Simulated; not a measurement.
# AgCSO3F3 (R-3): the dielectric response by several routes

How strongly does AgCSO3F3 (R-3) screen? Routes: perturbation theory, a sum over states and the RPA step of G0W0.

Program: an electronic-structure code. Level of theory: linear response on PBE, plane waves, PAW. Results are calculated unless marked as measured.

This is a report of a sequence of runs, with most program output left out.

In doubt: one-shot GW on d or f shells is unsure (step 4), so the values of those runs are not to be relied on.

## (1) Starting point

The structure is trigonal, space group R-3 (No. 148). Conventional cell: a = 5.312 Å, b = 5.312 Å, c = 32.660 Å, α = 90.00°, β = 90.00°, γ = 120.00°. Nearest to Ag lie 6 O at 2.50 to 2.53 Å. C has 3 F at 1.34 Å and 1 S at 1.87 Å nearest. Nearest to S lie 3 O at 1.48 Å and 1 C at 1.87 Å. Nearest to O lie 1 S at 1.48 Å and 2 Ag at 2.50 to 2.53 Å. F has 1 C at 1.34 Å nearest. Farther neighbours and most contacts between anions are not listed.

Geometry: measured cell, ions relaxed with PBE. The runs that relaxed it are not among those shown.

## (2) Response to a homogeneous field

The response to a uniform field gives ε∞, a yardstick for the screening that GW builds on its mesh.

This step: dielectric response by perturbation theory, PBE, plane waves, PAW; PAW set soft_1.

File input.yaml:

```yaml
crystal:
  lattice:
    - [2.656, 1.533442315, 10.8866666667]
    - [-2.656, 1.533442315, 10.8866666667]
    - [0.0, -3.0668846299, 10.8866666667]
  atoms:
    - { symbol: Ag, position: [0.664832546, 0.664832546, 0.664832546] }
    - { symbol: Ag, position: [0.335167454, 0.335167454, 0.335167454] }
    - { symbol: C, position: [0.116461507, 0.116461507, 0.116461507] }
    - { symbol: C, position: [0.883538493, 0.883538493, 0.883538493] }
    - { symbol: S, position: [0.0590977777, 0.0590977777, 0.0590977777] }
    - { symbol: S, position: [0.9409022223, 0.9409022223, 0.9409022223] }
    - { symbol: O, position: [0.7831085878, 0.0394715722, 0.3215094394] }
    - { symbol: O, position: [0.3215094394, 0.7831085878, 0.0394715722] }
    - { symbol: O, position: [0.0394715722, 0.3215094394, 0.7831085878] }
    - { symbol: O, position: [0.2168914122, 0.9605284278, 0.6784905606] }
    - { symbol: O, position: [0.6784905606, 0.2168914122, 0.9605284278] }
    - { symbol: O, position: [0.9605284278, 0.6784905606, 0.2168914122] }
    - { symbol: F, position: [0.348794923, 0.1646414406, 0.8767344618] }
    - { symbol: F, position: [0.8767344618, 0.348794923, 0.1646414406] }
    - { symbol: F, position: [0.1646414406, 0.8767344618, 0.348794923] }
    - { symbol: F, position: [0.651205077, 0.8353585594, 0.1232655382] }
    - { symbol: F, position: [0.1232655382, 0.651205077, 0.8353585594] }
    - { symbol: F, position: [0.8353585594, 0.1232655382, 0.651205077] }
kpoints:
  mp_grid: { grid: [6, 6, 6] }
hamiltonian:
  xc: pbe
  pseudopotentials: { kind: paw, paw: { folder: soft_1 } }
scf:
  occupations: { method: fixed }
dielectric: {}
```

On the command line:

```sh
> dft run input.yaml --threads 2 --pin off --max-ram 92160MiB --backend cuda --events-out ev --progress --plain --runs-dir out --devices 1 --max-vram 13GiB
```

Run time: 3.7 min. Hardware: 1 × NVIDIA H100 80GB HBM3 (shared by 6 runs) with 2 threads of AMD EPYC 7R13 (Zen 3), shared host; peak memory 7.4 GiB.

One over ε∞ averages 0.40, above the quarter of exact exchange in PBE0, which should therefore fall short.

High-frequency dielectric tensor:

```
2.53 0.00 0.00
0.00 2.53 0.00
0.00 0.00 2.36
```

Born effective charge (e), principal values of the symmetric part by kind of site:

```
atom  atoms with these values    low  middle   high   mean
 Ag1                        2   1.06    1.46   1.46   1.33
  C3                        2   1.74    1.74   2.43   1.97
  S5                        2   1.72    3.31   3.31   2.78
  O7                        6  -2.36   -0.93  -0.70  -1.33
 F13                        6  -1.36   -0.47  -0.27  -0.70
```

In full for Ag1:

```
 1.46 -0.02  0.00
 0.02  1.46  0.00
 0.00  0.00  1.06
```

## (3) Independent-particle spectrum

The independent-particle spectrum shows where the oscillator strength lies, before excitons and local fields.

This step: independent-particle optics on PBE, plane waves, PAW; PAW set soft_1.

input.yaml: that of step 2 with these lines changed.

```diff
@@ -31,2 +31,4 @@
   occupations: { method: fixed }
-dielectric: {}
+  n_extra_bands: 182
+output:
+  optics: { e_range: [0, 25], de: 0.1, sigma: 0.2 }
```

It took 2 min on 1 × NVIDIA H100 80GB HBM3 (shared by 6 runs) with 2 threads; peak memory 6 GiB; 1.8 min of CPU time.

This step gave:

- ε∞ without local fields (xx, yy, zz): 2.872, 2.872, 2.741
- electrons in the f-sum (xx, yy, zz): 85.53, 85.53, 83.04
- bands in the explicit sum (the static value is completed to all bands): 250

The sum gives ε∞ = 2.87 and 2.74 without local fields.

The ε₂ has structure finer than the step of the table below, so its rows give means over 0.5 eV, whole bins alone (the curve runs from 0 to 25 eV). Peaks (eV: height): xx=yy 7.10: 2.66, 8.90: 2.87, 12.80: 2.06, 14.00: 2.15, 17.40: 1.63; zz 4.70: 1.19, 6.90: 2.37, 9.10: 2.80, 11.30: 1.67, 13.30: 1.62, 15.30: 1.92.

Independent particles, no local fields, Gaussian width 0.2 eV. Table of ε₂ by photon energy; means over each step:

```
photon energy (eV)    xx=yy       zz
               2.5        0        0
               3.0  0.00105  0.00615
               3.5   0.0514    0.193
               4.0    0.136    0.497
               4.5    0.226    0.977
               5.0    0.487     1.06
               5.5    0.761    0.824
               6.0     1.25    0.804
               6.5     2.03     1.84
               7.0     2.62     2.26
               7.5     1.94     1.91
               8.0     1.64     1.49
               8.5     1.89     1.32
               9.0     2.74     2.41
               9.5     2.79     1.95
              10.0     2.31     1.17
              10.5     2.20     1.16
              11.0     1.69     1.60
              11.5     1.46     1.51
              12.0     1.64     1.16
              12.5     1.88    0.950
              13.0     1.96     1.39
              13.5     1.72     1.45
              14.0     1.98     1.17
              14.5     1.60     1.63
              15.0     1.35     1.75
              15.5     1.33     1.74
              16.0     1.51     1.58
              16.5     1.48     1.30
              17.0     1.47     1.19
              17.5     1.61     1.06
              18.0     1.60    0.976
              18.5     1.47    0.868
              19.0     1.52    0.898
              19.5     1.21    0.989
              20.0    0.849    0.941
              20.5    0.788    0.843
              21.0    0.674    0.833
              21.5    0.621    0.816
              22.0    0.620    0.832
              22.5    0.621    0.799
              23.0    0.612    0.706
              23.5    0.597    0.689
              24.0    0.604    0.621
              24.5    0.605    0.609
```

The loss function has structure finer than the step of the table below, so its rows give means over 1 eV, whole bins alone (the curve runs from 0 to 25 eV). Peaks (eV: height): xx=yy 15.0: 0.566, 20.0: 1.12; zz 7.7: 0.268, 9.8: 0.449, 11.6: 0.410, 13.6: 0.408, 18.5: 0.671, 22.7: 0.736.

Independent particles, no local fields, Gaussian width 0.2 eV. Table of loss function by photon energy; means over each step:

```
photon energy (eV)   xx=yy       zz
                 2       0        0
                 3  5.9e-4  0.00253
                 4  0.0117   0.0425
                 5  0.0324    0.103
                 6  0.0677   0.0764
                 7   0.165    0.189
                 8   0.168    0.234
                 9   0.184    0.233
                10   0.296    0.364
                11   0.380    0.294
                12   0.301    0.372
                13   0.355    0.278
                14   0.412    0.318
                15   0.500    0.363
                16   0.442    0.520
                17   0.471    0.624
                18   0.534    0.651
                19   0.647    0.563
                20    1.04    0.634
                21    1.06    0.631
                22   0.854    0.648
                23   0.770    0.704
                24   0.713    0.671
```

Independent particles, no local fields, Gaussian width 0.2 eV. Table of ε₁ by photon energy:

```
photon energy (eV)  xx=yy     zz
                 0   2.83   2.69
                 1   2.85   2.72
                 2   2.92   2.81
                 3   3.08   3.05
                 4   3.35   3.40
                 5   3.81   2.91
                 6   3.99   3.33
                 7   3.09   2.52
                 8   2.80   2.10
                 9   2.54   2.55
                10   1.51   1.26
                11   1.11   1.75
                12   1.67   1.23
                13   1.23   1.91
                14   1.14   1.65
                15  0.758   1.46
                16   1.09  0.715
                17   1.01  0.733
                18  0.693  0.746
                19  0.480  0.990
                20  0.234  0.775
                21  0.392  0.783
                22  0.590  0.787
                23  0.650   0.72
                24  0.687  0.716
                25  0.702  0.792
```

## (4) RPA screening from the G0W0 run

Now the one-shot GW correction: screening in the RPA, then the self-energy of the levels asked for. This step takes PAW set soft_1 files.

This step: G0W0 on PBE, plane waves, PAW; PAW set soft_1.

input.yaml: that of step 3 with these lines changed.

```diff
@@ -25,3 +25,3 @@
 kpoints:
-  mp_grid: { grid: [6, 6, 6] }
+  mp_grid: { grid: [4, 4, 4] }
 hamiltonian:
@@ -31,4 +31,7 @@
   occupations: { method: fixed }
-  n_extra_bands: 182
-output:
-  optics: { e_range: [0, 25], de: 0.1, sigma: 0.2 }
+gw:
+  n_empty_bands: 1000
+  ecut_chi: 140.0
+  qp_bands: [v4, c4]
+  qp_kpoints: band_edges
+  screening: { model: contour_deformation }
```

Wall time 6.1 min (1 × NVIDIA H100 80GB HBM3 (shared by 6 runs) with 2 threads); peak memory 5.5 GiB.

Numbers from this step:

```yaml
bands_summed: 1068
rpa_eps_infinity_on_this_mesh_eigenvalues: 2.278, 2.451, 2.451
plane_waves_in_the_screening_matrix: 987
g0w0_gap_on_the_mesh: 5.248 eV
k_of_the_valence_top: 0, 0.25, -0.5
k_of_the_conduction_bottom: 0, 0, 0
starting_gap_on_the_mesh: 2.792 eV
least_direct_g0w0_gap_on_the_computed_points: 5.927 eV
```

The gap on the mesh goes from 2.79 eV to 5.25 eV, a correction of +2.46 eV. Between the two edge states, bare exchange in place of the xc potential would open the gap by 10.73 eV, and correlation takes back 8.28 eV.

Mean over the mesh in bins of 0.25 1/Å. Static inverse dielectric function, diagonal against length of q+G:

```
length of q+G (Å⁻¹)  static inverse dielectric function, diagonal
               0.32                                         0.439
               0.52                                         0.462
               0.75                                         0.504
               1.00                                         0.550
               1.25                                         0.598
               1.51                                         0.648
               1.77                                         0.695
               2.01                                         0.733
               2.25                                         0.766
               2.50                                         0.797
               2.75                                         0.825
               3.00                                         0.849
               3.26                                         0.869
               3.51                                         0.886
               3.75                                         0.900
               4.00                                         0.913
               4.25                                         0.924
               4.50                                         0.934
               4.76                                         0.943
               5.01                                         0.950
               5.25                                         0.957
               5.50                                         0.963
               5.75                                         0.969
               5.97                                         0.973
```

## (5) The values together

Times are wall times on 1 × NVIDIA H100 80GB HBM3 (shared by 6 runs) with 2 threads of AMD EPYC 7R13 (Zen 3), shared host, good to a factor of about two.

```
                                          method   mesh  ε∞, low  middle  high  mean     time
perturbation theory (local fields and xc kernel)  6×6×6     2.36    2.53  2.53  2.48  3.7 min
               sum over states (no local fields)  6×6×6     2.74    2.87  2.87  2.83    2 min
           RPA with local fields, on the GW mesh  4×4×4     2.28    2.45  2.45  2.39  6.1 min
```

## (6) Results

| Quantity | Value |
| --- | --- |
| perturbation theory (local fields and xc kernel) | 2.36, 2.53, 2.53 |
| sum over states (no local fields) | 2.74, 2.87, 2.87 |
| RPA with local fields, on the GW mesh | 2.28, 2.45, 2.45 |

**Reading.** Mean Born effective charge: Ag1 1.33, C3 1.97, S5 2.78, O7 -1.33, F13 -0.70 e. Distinct peaks of the ε₂ (xx=yy) stand at 7.1, 8.9, 12.8, 14.0 and 17.4 eV; the one at 8.9 eV is strongest. The most distinct maxima of the loss function (xx=yy) lie at 15.0 and 20.0 eV, the highest at 20 eV. The sum without local fields gives 2.83 in the mean against 2.48 by perturbation theory; local fields lower ε∞ and the xc kernel gives part of it back, though the sum also carries the error of its own mesh. The RPA values on the 4×4×4 mesh average 0.97 times those of perturbation theory (means 2.39 and 2.48). Without the xc kernel RPA should lie a little lower, as the mean does. PBE usually puts the gap too low, which tends to raise ε∞. Ions are clamped, so the lattice part of the static constant is not in these numbers.

[Paths, hosts, dates, memory and timing lines, banners, echoed tables and standing remarks are left out of the program output.]

[Logs are printed without paths, hosts, clocks, repeated set-up lines and the standing remarks that a program may print on its own settings, such as how far it seeks lower states.]

[Runs of the session that timed out or met a known fault of the program may be left out.]

[Cells called generated may have been cut or substituted from an entry of the Crystallography Open Database or the Materials Project.]

[Hosts, paths, dates, database ids (printed as entryN), source tags and the programs' standing remarks are cut or masked in the printed files.]
